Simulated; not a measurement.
**The substitutional impurity F_P in BP (F-43m) at charge −1**

How does the lattice of BP (F-43m) respond to F_P at charge −1, and which states lie at the filling edge? The model is a cell of 54 host atoms with 1 P taken out and 1 F put in.

Program: an electronic-structure code. Level of theory: plane-wave PAW DFT, r2SCAN; relaxation and single points of a defect supercell at fixed charge in a uniform background. Results are calculated unless marked as measured.

### 1. The starting structure

The cell holds 54 atoms: 27 B, 26 P and 1 F. Its edges and angles: a = 9.623 Å, b = 9.623 Å, c = 9.623 Å, α = 60.0°, β = 60.0°, γ = 60.0°. It derives from BP (space group F-43m). Nearest the centre at fractional (0.250, 0.583, 0.583): F10 at 0.00 Å, B35 at 1.96 Å, B29 at 1.96 Å, B17 at 1.96 Å, B33 at 1.96 Å, P28 at 3.21 Å, P14 at 3.21 Å, P6 at 3.21 Å. The cell carries charge −1.

Structure file:

```xyz
54
Lattice="0.0000 6.8046 6.8046 6.8046 0.0000 6.8046 6.8046 6.8046 0.0000" Properties=species:S:1:pos:R:3 pbc="T T T"
B     0.0000    0.0000    0.0000
P     3.4023    3.4023    3.4023
B     2.2682    2.2682    0.0000
P     5.6705    5.6705    3.4023
B     4.5364    4.5364    0.0000
P     7.9386    7.9386    3.4023
B     2.2682    0.0000    2.2682
P     5.6705    3.4023    5.6705
B     4.5364    2.2682    2.2682
F     7.9386    5.6705    5.6705
B     6.8046    4.5364    2.2682
P    10.2068    7.9386    5.6705
B     4.5364    0.0000    4.5364
P     7.9386    3.4023    7.9386
B     6.8046    2.2682    4.5364
P    10.2068    5.6705    7.9386
B     9.0727    4.5364    4.5364
P    12.4750    7.9386    7.9386
B     0.0000    2.2682    2.2682
P     3.4023    5.6705    5.6705
B     2.2682    4.5364    2.2682
P     5.6705    7.9386    5.6705
B     4.5364    6.8046    2.2682
P     7.9386   10.2068    5.6705
B     2.2682    2.2682    4.5364
P     5.6705    5.6705    7.9386
B     4.5364    4.5364    4.5364
P     7.9386    7.9386    7.9386
B     6.8046    6.8046    4.5364
P    10.2068   10.2068    7.9386
B     4.5364    2.2682    6.8046
P     7.9386    5.6705   10.2068
B     6.8046    4.5364    6.8046
P    10.2068    7.9386   10.2068
B     9.0727    6.8046    6.8046
P    12.4750   10.2068   10.2068
B     0.0000    4.5364    4.5364
P     3.4023    7.9386    7.9386
B     2.2682    6.8046    4.5364
P     5.6705   10.2068    7.9386
B     4.5364    9.0727    4.5364
P     7.9386   12.4750    7.9386
B     2.2682    4.5364    6.8046
P     5.6705    7.9386   10.2068
B     4.5364    6.8046    6.8046
P     7.9386   10.2068   10.2068
B     6.8046    9.0727    6.8046
P    10.2068   12.4750   10.2068
B     4.5364    4.5364    9.0727
P     7.9386    7.9386   12.4750
B     6.8046    6.8046    9.0727
P    10.2068   10.2068   12.4750
B     9.0727    9.0727    9.0727
P    12.4750   12.4750   12.4750
```

The host's dielectric constants go in as inputs: 9.31 for the electrons alone, 9.42 with the ions, computed on the host (DFPT, PBEsol, on the r2SCAN cell), and a cell off the functional's own equilibrium shifts the ionic part.

The cell's shortest repeat is 9.6 Å.

Spin is on, and the cell's moment is fixed at 1 μB.

### 2. Relaxation, r2SCAN

Random displacements of about 0.05 Å break the site symmetry at the start, so that the relaxation can reach a distorted minimum if there is one. Forces are taken on a 2×2×2 shifted mesh. The cell holds 1 electron more than the neutral one, with a uniform background that keeps it neutral on the whole. The electron count is odd, so at least one spin is unpaired; this run locks the moment at 1 μB.

File qm1_M1.relax/input.yaml:

```yaml
crystal:
  lattice:
    - [0.0, 2.26818541, 2.26818541]
    - [2.26818541, 0.0, 2.26818541]
    - [2.26818541, 2.26818541, 0.0]
  atoms:
    - { symbol: B, position: [0.0, 0.0, 0.0] }
    - { symbol: P, position: [0.75, 0.75, 0.75] }
  supercell: [3, 3, 3]
  defects: [{ substitution: { at: 9, symbol: F } }]
total_charge: -1
basis:
  ecutwfc: 500
  xc_grid: 2
hamiltonian:
  xc: r2scan
  pseudopotentials: { kind: paw, paw: { folder: soft_1 } }
kpoints:
  mp_grid: { grid: [2, 2, 2], shift: [0.5, 0.5, 0.5] }
magnetization:
  spin_polarized: true
  initial_magnetization: 1
  spin_locking: { lock_magnetization: hard }
scf:
  occupations: { method: fixed }
  max_iter: 80
output:
  forces: true
  charged_corrections: { epsilon: 9.31, static_epsilon: 9.42 }
relax:
  f_tol: 0.02
  max_steps: 80
  random_displacement: { amplitude: 0.05, seed: 6252 }
checkpoint:
  write: "../qm1_M1.relax.run"
  compress: false
  write_wavefunctions: true
  write_every: 100000
```

Run with:

```bash
> dft run input.yaml --threads 4 --pin off --max-ram 7536MiB --backend cpu --events-out ev --progress --plain --runs-dir out
```

Numbers of over 12 decimals in the logs are rounded to 6 here.

What it wrote:

```text
[... repeated set-up lines and file paths are left out, and long positions are rounded to six places ...]
Warning: This run holds its total moment fixed (magnetization.spin_locking.lock_magnetization: hard) and mixes its density by anderson or broyden (scf.mixing.algorithm, typed or taken by auto). [...]
Engine: dft, aarch64-unknown-linux-gnu
Pseudopotentials: kind: paw
Pseudopotential: B, paw, valence charge 3, recommended cutoff 500 eV (meta_gga), soft_1/B.paw
Pseudopotential: P, paw, valence charge 5, recommended cutoff 500 eV (meta_gga), soft_1/P.paw
Pseudopotential: F, paw, valence charge 7, recommended cutoff 500 eV (meta_gga), soft_1/F.paw
Functional definition: r2SCAN
  parameter k0 = 0.174
  parameter k1 = 0.065
  parameter a1 = 4.9479
  exchange = r2scan_x(k0 = k0, k1 = k1, a1 = a1)
  correlation = r2scan_c
Crystal: 54 atoms, lattice volume = 630.129 Å³
Basis set: ecut = 500 eV, 16049 PW (Γ), exchange–correlation on 144×144×144 points (8 copies of the dense FFT grid, shifted against one another)
Bands: 164, of which v1, the nominal top of the filled ones, is band 110 counted from 1 (109 counted from 0)
Symmetry: 1 space group operations
k-points: 4 of 8 (time reversal used)
Non-local potential: B, projectors of the file, l = 0: 2, l = 1: 2, l = 2: 1
Non-local potential: P, projectors of the file, l = 0: 2, l = 1: 2, l = 2: 1
Non-local potential: F, projectors of the file, l = 0: 2, l = 1: 2, l = 2: 1
PAW form: soft (Blöchl's): semilocal exchange-correlation on the pseudo side does not see the compensation charge
PAW frozen core: B, regenerated for the run's functional (the file was generated under x = pbe(κ = 0.804, μ = 0.219515), c = pbe(β = 0.066725))
PAW frozen core: P, regenerated for the run's functional (the file was generated under x = pbe(κ = 0.804, μ = 0.219515), c = pbe(β = 0.066725))
PAW frozen core: F, regenerated for the run's functional (the file was generated under x = pbe(κ = 0.804, μ = 0.219515), c = pbe(β = 0.066725))
PAW one-centre angular grid: B, 302 points (default); XC on 223 of its mesh's 2233 points in the sphere
PAW one-centre angular grid: P, 302 points (default); XC on 160 Gauss nodes
PAW one-centre angular grid: F, 302 points (default); XC on 160 Gauss nodes
Initial density: superposition of atomic densities (chi_scale 0.1, normalization cell, long waves 7 % of neutral atoms scaled as one to the charged cell's electrons (reshape's long-wave potential 1.07 eV rms, cloud 1.41 Å wide))
Starting moments: Σ|m| = 1 μB on 54 of 54 sites
Initial wavefunctions: pseudopotential atomic-orbital guess
Functional: x = r2scan, c = r2scan; τ floored in thin density (d = 2e-4 eV/Å³)
SCF iter   1: F=—  HF=-24828.683301 eV  |F-HF|=—  |Δ(HF+E_count)|=         —  Δρ=9.33e-2 (↑9.33e-2 ↓9.33e-2)  dr2=3.69e2  dr2_τ=2.89e0  dr2_m=1.81e-3  M=1.000 μB ∫|m|=1.000 μB  β_m=1.20  ethr=3.10e-3  ⟨swp⟩=6.9  Hψ=5046  notcnv=0  defer=410
preconditioner: auto → Resta (q_TF=auto, 2.288 Å⁻¹)  ε∞=4.5  [insulator: Δε(μ)=0.013 eV  Ē_g=11.654 eV  n_scr=136 (ndim 8)  ℏωp=21.9 eV  f_vac=0.000  ε∞_Penn≈4.5]
spin=Collinear: Resta preconditioning applied to the charge; magnetization (m = ρ↑ − ρ↓) channel mixes plain (no charge-response kernel on spin).
SCF iter   2: F=—  HF=-24789.293860 eV  |F-HF|=—  |Δ(HF+E_count)|=    3.94e1  Δρ=3.81e-2 (↑3.81e-2 ↓3.81e-2)  dr2=2.99e1  dr2_τ=9.39e-1  dr2_m=2.24e-3  M=1.000 μB ∫|m|=1.004 μB  β_m=1.20  ethr=3.10e-3  ⟨swp⟩=7.6  Hψ=5945  notcnv=0  defer=399  κ⁻¹=1.0e0(r=1)
SCF iter   3: F=—  HF=-24785.367407 eV  |F-HF|=—  |Δ(HF+E_count)|=    3.93e0  Δρ=2.34e-2 (↑2.34e-2 ↓2.34e-2)  dr2=1.30e1  dr2_τ=5.57e-2  dr2_m=1.60e-4  M=1.000 μB ∫|m|=1.010 μB  β_m=1.20  ethr=3.10e-3  ⟨swp⟩=2.8  Hψ=2317  notcnv=0  defer=388  κ⁻¹=1.2e-2(r=2)
SCF iter   4: F=—  HF=-24783.713307 eV  |F-HF|=—  |Δ(HF+E_count)|=    1.65e0  Δρ=9.24e-3 (↑9.14e-3 ↓9.24e-3)  dr2=2.16e0  dr2_τ=1.43e-2  dr2_m=5.08e-4  M=1.000 μB ∫|m|=1.038 μB  β_m=1.20  ethr=3.10e-3  ⟨swp⟩=2.9  Hψ=2335  notcnv=0  defer=397  κ⁻¹=1.7e-3(r=3)
SCF iter   5: F=—  HF=-24783.525870 eV  |F-HF|=—  |Δ(HF+E_count)|=   1.87e-1  Δρ=4.33e-3 (↑4.33e-3 ↓4.24e-3)  dr2=5.14e-1  dr2_τ=2.10e-3  dr2_m=1.29e-3  M=1.000 μB ∫|m|=1.038 μB  β_m=1.20  ethr=9.88e-4  ⟨swp⟩=3.8  Hψ=1510  notcnv=0  defer=420  κ⁻¹=3.9e-4(r=4)
SCF iter   6: F=—  HF=-24783.522159 eV  |F-HF|=—  |Δ(HF+E_count)|=   3.71e-3  Δρ=2.42e-3 (↑2.03e-3 ↓2.42e-3)  dr2=1.21e-1  dr2_τ=1.91e-3  dr2_m=4.88e-4  M=1.000 μB ∫|m|=1.076 μB  β_m=1.20  ethr=2.35e-4  ⟨swp⟩=4.2  Hψ=2205  notcnv=0  defer=420  κ⁻¹=4.5e-5(r=5)
SCF iter   7: F=—  HF=-24783.514040 eV  |F-HF|=—  |Δ(HF+E_count)|=   8.12e-3  Δρ=7.54e-4 (↑7.05e-4 ↓7.54e-4)  dr2=9.87e-3  dr2_τ=1.37e-4  dr2_m=2.63e-4  M=1.000 μB ∫|m|=1.074 μB  β_m=1.20  ethr=5.50e-5  ⟨swp⟩=4.9  Hψ=1880  notcnv=0  defer=420  κ⁻¹=1.0e-5(r=6)
SCF iter   8: F=—  HF=-24783.517308 eV  |F-HF|=—  |Δ(HF+E_count)|=   3.27e-3  Δρ=5.32e-4 (↑5.23e-4 ↓5.32e-4)  dr2=5.11e-3  dr2_τ=8.85e-5  dr2_m=1.92e-5  M=1.000 μB ∫|m|=1.065 μB  β_m=1.20  ethr=4.51e-6  ⟨swp⟩=4.9  Hψ=2253  notcnv=0  defer=420  κ⁻¹=3.3e-6(r=7)
SCF iter   9: F=—  HF=-24783.518532 eV  |F-HF|=—  |Δ(HF+E_count)|=   1.22e-3  Δρ=1.78e-4 (↑1.78e-4 ↓1.58e-4)  dr2=3.33e-4  dr2_τ=6.77e-6  dr2_m=4.93e-5  M=1.000 μB ∫|m|=1.058 μB  β_m=1.20  ethr=2.33e-6  ⟨swp⟩=3.8  Hψ=1860  notcnv=0  defer=420  κ⁻¹=4.2e-7(r=8)
SCF iter  10: F=—  HF=-24783.518866 eV  |F-HF|=—  |Δ(HF+E_count)|=   3.33e-4  Δρ=1.10e-4 (↑1.10e-4 ↓9.57e-5)  dr2=1.69e-4  dr2_τ=2.32e-6  dr2_m=5.84e-6  M=1.000 μB ∫|m|=1.060 μB  β_m=1.20  ethr=1.52e-7  ⟨swp⟩=3.2  Hψ=1858  notcnv=0  defer=420  κ⁻¹=2.7e-6(r=8)
SCF iter  11: F=—  HF=-24783.518960 eV  |F-HF|=—  |Δ(HF+E_count)|=   9.43e-5  Δρ=4.09e-5 (↑3.16e-5 ↓4.09e-5)  dr2=2.25e-5  dr2_τ=3.89e-7  dr2_m=7.20e-7  M=1.000 μB ∫|m|=1.063 μB  β_m=1.20  ethr=7.70e-8  ⟨swp⟩=3.5  Hψ=1849  notcnv=0  defer=420  κ⁻¹=1.1e-6(r=8)
SCF iter  12: F=—  HF=-24783.518964 eV  |F-HF|=—  |Δ(HF+E_count)|=   3.33e-6  Δρ=1.05e-5 (↑1.05e-5 ↓9.58e-6)  dr2=1.78e-6  dr2_τ=4.64e-8  dr2_m=1.52e-7  M=1.000 μB ∫|m|=1.062 μB  β_m=1.20  ethr=4.57e-9  ⟨swp⟩=5.9  Hψ=3702  notcnv=0  κ⁻¹=1.7e-6(r=8)
SCF iter  13: F=-24783.518964 eV  HF=-24783.518964 eV  |F-HF|=1.79e-7  |Δ(HF+E_count)|=   5.30e-7  Δρ=6.20e-6 (↑6.20e-6 ↓5.78e-6)  dr2=7.04e-7  dr2_τ=2.08e-8  dr2_m=1.09e-8  M=1.000 μB ∫|m|=1.062 μB  ethr=8.12e-10  ⟨swp⟩=5.2  Hψ=3007  notcnv=0
SCF 1 converged in 13 iterations: F = -24783.518964 eV  dr2 = 7.04e-7
  greatest PAW one-centre occupation: 0.953 electrons in one spin orbital (limit 2), on the F atom at site 9 (counted from 0), in its partial waves of l = 0
[...]
SCF iter   1: F=—  HF=-24786.340200 eV  |F-HF|=—  |Δ(HF+E_count)|=         —  Δρ=6.32e-5 (↑6.01e-5 ↓6.32e-5)  dr2=9.57e-5  dr2_τ=4.23e-5  dr2_m=8.24e-7  M=1.000 μB ∫|m|=2.523 μB  β_m=1.20  ethr=1.54e-7  ⟨swp⟩=5.0  Hψ=2612  notcnv=0  defer=407
SCF iter   2: F=—  HF=-24786.340029 eV  |F-HF|=—  |Δ(HF+E_count)|=   1.70e-4  Δρ=3.57e-5 (↑3.56e-5 ↓3.57e-5)  dr2=3.25e-5  dr2_τ=2.34e-7  dr2_m=1.88e-8  M=1.000 μB ∫|m|=2.523 μB  β_m=1.20  ethr=4.37e-8  ⟨swp⟩=2.0  Hψ=2252  notcnv=0  defer=372  κ⁻¹=1.0e0(r=1)
SCF iter   3: F=—  HF=-24786.340023 eV  |F-HF|=—  |Δ(HF+E_count)|=   6.51e-6  Δρ=1.81e-5 (↑1.81e-5 ↓1.80e-5)  dr2=7.10e-6  dr2_τ=6.36e-8  dr2_m=1.66e-8  M=1.000 μB ∫|m|=2.523 μB  β_m=1.20  ethr=1.48e-8  ⟨swp⟩=2.1  Hψ=1818  notcnv=0  defer=372  κ⁻¹=1.2e-1(r=2)
SCF iter   4: F=—  HF=-24786.340021 eV  |F-HF|=—  |Δ(HF+E_count)|=   1.62e-6  Δρ=7.56e-6 (↑7.03e-6 ↓7.56e-6)  dr2=1.06e-6  dr2_τ=1.34e-8  dr2_m=4.83e-9  M=1.000 μB ∫|m|=2.523 μB  β_m=1.20  ethr=3.24e-9  ⟨swp⟩=2.5  Hψ=1821  notcnv=0  defer=372  κ⁻¹=4.5e-3(r=3)
SCF iter   5: F=—  HF=-24786.340021 eV  |F-HF|=—  |Δ(HF+E_count)|=   1.13e-7  Δρ=3.17e-6 (↑3.17e-6 ↓2.82e-6)  dr2=1.20e-7  dr2_τ=2.01e-9  dr2_m=3.16e-9  M=1.000 μB ∫|m|=2.523 μB  β_m=1.20  ethr=4.85e-10  ⟨swp⟩=3.0  Hψ=1829  notcnv=0  defer=372  κ⁻¹=4.7e-4(r=4)
SCF iter   6: F=-24786.340021 eV  HF=-24786.340021 eV  |F-HF|=3.49e-9  |Δ(HF+E_count)|=   2.82e-8  Δρ=1.71e-6 (↑1.71e-6 ↓1.70e-6)  dr2=4.38e-8  dr2_τ=7.87e-10  dr2_m=5.76e-10  M=1.000 μB ∫|m|=2.523 μB  ethr=4.57e-11  ⟨swp⟩=4.9  Hψ=3365  notcnv=0
SCF 12 converged in 6 iterations: F = -24786.340021 eV  dr2 = 4.38e-8
relax step  12: F+E_penalty+E_count = -24786.34002121 eV  Δ(F+E_penalty+E_count) = -2.756e-6 eV  max|allowed force component| = 4.985e-3 eV/Å  Δτ_max = 0.0019 Å  (6 SCF iters, accepted)
NSCF: frozen V_eff on 4 k-points
the band table was solved once a step of the walk had ended and its energy, with any forces and stress, was formed, with the checks that follow a solve (7921 applications of the Hamiltonian). They found nothing against the state; [...]
iter 1 solved again at ethr=2.00e-11 eV; its pass at ethr=3.10e-3 eV (dr2=4.39e-8 eV) is discarded
SCF iter   1: F=—  HF=-24786.340021 eV  |F-HF|=—  |Δ(HF+E_count)|=         —  Δρ=1.71e-6 (↑1.71e-6 ↓1.70e-6)  dr2=4.39e-8  dr2_τ=7.87e-10  dr2_m=5.74e-10  M=1.000 μB ∫|m|=2.523 μB  β_m=1.20  ethr=2.00e-11  ⟨swp⟩=1.0  Hψ=3656  notcnv=0
SCF iter   2: F=-24786.340021 eV  HF=-24786.340021 eV  |F-HF|=3.02e-9  |Δ(HF+E_count)|=   4.95e-9  Δρ=1.24e-6 (↑1.24e-6 ↓1.21e-6)  dr2=2.46e-8  dr2_τ=3.90e-10  dr2_m=8.33e-11  M=1.000 μB ∫|m|=2.523 μB  ethr=2.00e-11  ⟨swp⟩=3.4  Hψ=2557  notcnv=0
SCF 13 converged in 2 iterations: F = -24786.340021 eV  dr2 = 2.46e-8
NSCF: frozen V_eff on 4 k-points
the band table was solved once a step of the walk had ended and its energy, with any forces and stress, was formed, with the checks that follow a solve (4922 applications of the Hamiltonian). They found nothing against the state; [...]
SCF converged after 2 iterations
Stability not checked: this state was not tested for a lower state beside it, because the mixer in use, unlike msr1, does not test its closes by its own steps (another_mixer; see scf.mixing.algorithm and scf.lower_state_search)
Magnetization: 1.0000 μB (110.0000 up, 109.0000 down)
Absolute magnetization: 2.5324 μB (∫|ρ↑−ρ↓|, with the PAW one-centre terms)
Spin contamination: 0.5455 ħ² per cell (⟨S²⟩ above its minimum at these occupations)
Per-site moments (μB) at R_I (Å): [(0.00300121, 0.810216), (-0.000124924, 0.810922), (0.00740478, 0.809411), [... 51 left out ...]
Free energy (F): -24786.340021 eV
Harris-Foulkes:  -24786.340021 eV  (|F-HF|=3.02e-9)
Internal energy: -24786.340021 eV  (E = F + TS)
E sigma→0 (E₀):  -24786.340021 eV
Fermi energy:    10.257437 (↑ 10.257437, ↓ 9.712193) eV
--- Per-component energies (eV) ---
  E_band       = 437.188699
  E_kinetic    = 3408.444315
  E_local      = -2376.654522  (includes V_loc(G=0)·N_el)
  E_nonlocal   = 1109.016994
  E_hartree    = 752.842578
  E_xc         = -2758.197652
  E_vxc        = -3002.743586  (∫ρ·V_xc dr)
  E_paw        = -17074.625627  (= ΣΔE_a)
  E_vpaw       = -346.028497  (= ΣTr[D̂ρ^β])
  E_aug_tail   = 0.000297  (compensation charges beyond the density's cutoff)
  E_vtau       = 139.468574  (kinetic-family band-sum trace: ∫τ·v_τ [+ j·A + Jᵃ·Aᵃ] dr)
  E_ewald      = -7844.275174
  E_core_change = -2.891230  (= ΣΔE_core)
  E_smearing   = -0.000000  (= −TS)
  E_closure    = 0.000000  (closes the sum)
  E_deformation_potential = -16.003482  (in the stress; not in F)
  Σ components = -24786.340021   (vs F -24786.340021, Δ=0.00e0)
--- Forces (eV/Å), atoms counted from 1 ---
  atom   1  B     -0.00007414    -0.00008546    -0.00006749
  atom   2  P     -0.00023213     0.00023109    -0.00020626
  [... 5 atoms left out ...]
  atom   8  P      0.00010481     0.00047351    -0.00064464
  [... 1 atom left out ...]
  atom  10  F      0.00317718     0.00488285    -0.00491997
  [... 3 atoms left out ...]
  atom  14  P     -0.00192426    -0.00024173     0.00003571
  [... 1 atom left out ...]
  atom  16  P      0.00071212    -0.00021850     0.00050294
  atom  17  B     -0.00059330     0.00031908    -0.00034196
  [... 4 atoms left out ...]
  atom  22  P     -0.00021397    -0.00030364    -0.00016217
  [... 3 atoms left out ...]
  atom  26  P      0.00003583     0.00058334    -0.00070968
  [... 2 atoms left out ...]
  atom  29  B     -0.00004566    -0.00143453     0.00120980
  [... 3 atoms left out ...]
  atom  33  B     -0.00276057    -0.00395402     0.00362635
  [... 1 atom left out ...]
  atom  35  B     -0.00094873    -0.00019498    -0.00064380
  [... 19 atoms left out ...]
  max |Σ_I F_I| component: 5.70e-3 eV/Å
--- Charged-cell corrections in eV (Makov–Payne, q = -1.000 e, ε = 9.420) ---
  F (periodic)     = -24786.340021  (uncorrected; the corrections below are reported, never added to it)
  E_corr1          = +0.257494  (monopole, q²α_M/2εL)
  F Makov-Payne    = -24786.082527  (F + E_corr1; no measured alignment; for a localised charge, not one spread in a band: unchecked)
  no potential alignment in this run, which stands beside a crystal: run the host's input off dft write-host-input, and read the two finished runs by dft place-levels (neither reads a slab, a wire or a sheet, whose cell leaves a vacuum)
--- Band table (eV; the first three rows and the last of 8) ---
  k-point 0 ↑: bands = ["-17.7305", "-7.1405", "-6.1299", "-5.5239", [... 156 left out ...] "15.5993", "15.6643", "16.0826", "16.1657"]
  k-point 1 ↑: bands = ["-17.7305", "-6.8156", "-6.4583", "-6.1188", [... 156 left out ...] "15.4623", "15.4996", "15.6029", "15.6393"]
  [... further k-points left out ...]
--- Relaxed structure (12 steps of the walk, 10 accepted, 0 SCFs on fresh bases) ---
  F+E_penalty+E_count = -24786.34002121 eV   max|allowed force component| = 4.985e-3 eV/Å
  atoms:
    - { symbol: B, position: [-0.000400, 0.001066, 0.000689] }
    - { symbol: P, position: [0.249642, 0.250639, 0.251678] }
    [... 5 atoms left out ...]
    - { symbol: P, position: [0.249910, 0.585003, 0.248617] }
    [... 1 atom left out ...]
    - { symbol: F, position: [0.276412, 0.610419, 0.505538] }
    [... 3 atoms left out ...]
    - { symbol: P, position: [0.249891, 0.919386, 0.248423] }
    [... 1 atom left out ...]
    - { symbol: P, position: [0.249821, 0.915322, 0.584714] }
    - { symbol: B, position: [-0.031618, 0.677133, 0.679319] }
    [... 4 atoms left out ...]
    - { symbol: P, position: [0.580475, 0.253090, 0.584615] }
    [... 3 atoms left out ...]
    - { symbol: P, position: [0.584251, 0.585013, 0.248391] }
    [... 2 atoms left out ...]
    - { symbol: B, position: [0.341305, 0.306052, 0.678917] }
    [... 3 atoms left out ...]
    - { symbol: B, position: [0.335027, 0.670144, 0.327694] }
    [... 1 atom left out ...]
    - { symbol: B, position: [0.342962, 0.677323, 0.679555] }
    [... 19 atoms left out ...]
```

Wall time 13 min (4 threads of Arm Neoverse V1, shared host); peak memory 3.6 GiB.

The steps of the relaxation:

```csv
step,energy less that of the first step (eV),largest force component (eV/Å)
1,0.0000,1.6556
2,-1.3159,0.8576
3,-1.8990,1.2091
4,-2.3502,1.2049
5,-2.6157,1.3361
6,-2.8152,0.1344
7,-2.8207,0.0270
8,-2.8206,0.0320
9,-2.8207,0.0270
10,-2.8206,0.0318
11,-2.8211,0.0036
12,-2.8211,0.0050
```

Relaxation steps 8, 10 were tried and not accepted.

The atoms that moved most (Å, from the sites as typed, ahead of the random displacement, the mean shift of all atoms taken out):

```csv
atom,dx,dy,dz,length
F10,-0.353,-0.347,0.354,0.609
B35,0.152,0.156,0.128,0.253
B17,0.149,-0.127,-0.154,0.249
B29,-0.110,0.140,-0.141,0.227
B33,-0.023,-0.024,0.026,0.042
P22,0.022,-0.008,-0.008,0.025
P4,0.022,0.007,0.006,0.024
P16,-0.008,0.011,-0.020,0.024
```

The largest force component ends at 0.0050 eV/Å, within the tolerance of 0.02 eV/Å. The energy fell by 2.82 eV, counted from the randomly displaced start.

Neighbours of F10 at the end:

```csv
atom,distance (Å)
B33,1.397
B29,2.465
B35,2.488
B17,2.492
P26,2.740
P8,2.745
P14,2.746
P22,3.242
P16,3.247
P4,3.249
P28,3.252
P52,3.254
P46,3.261
```

Among the atoms that came to bonding distance: B33–F10 1.40 Å (from 1.96).

[end of part 1 of 2]

[Logs are printed without paths, hosts, clocks, repeated set-up lines and the standing remarks that a program may print on its own settings, such as how far it seeks lower states.]

[Hosts, paths, dates, database ids (printed as entryN), source tags and the programs' standing remarks are cut or masked in the printed files.]

[A defect's name tells the site on which it was built; relaxed atoms can leave that site.]

[For some hosts the program warned that the k-mesh of the response run may be too coarse for force constants and the static dielectric constant; such warnings are not shown here.]
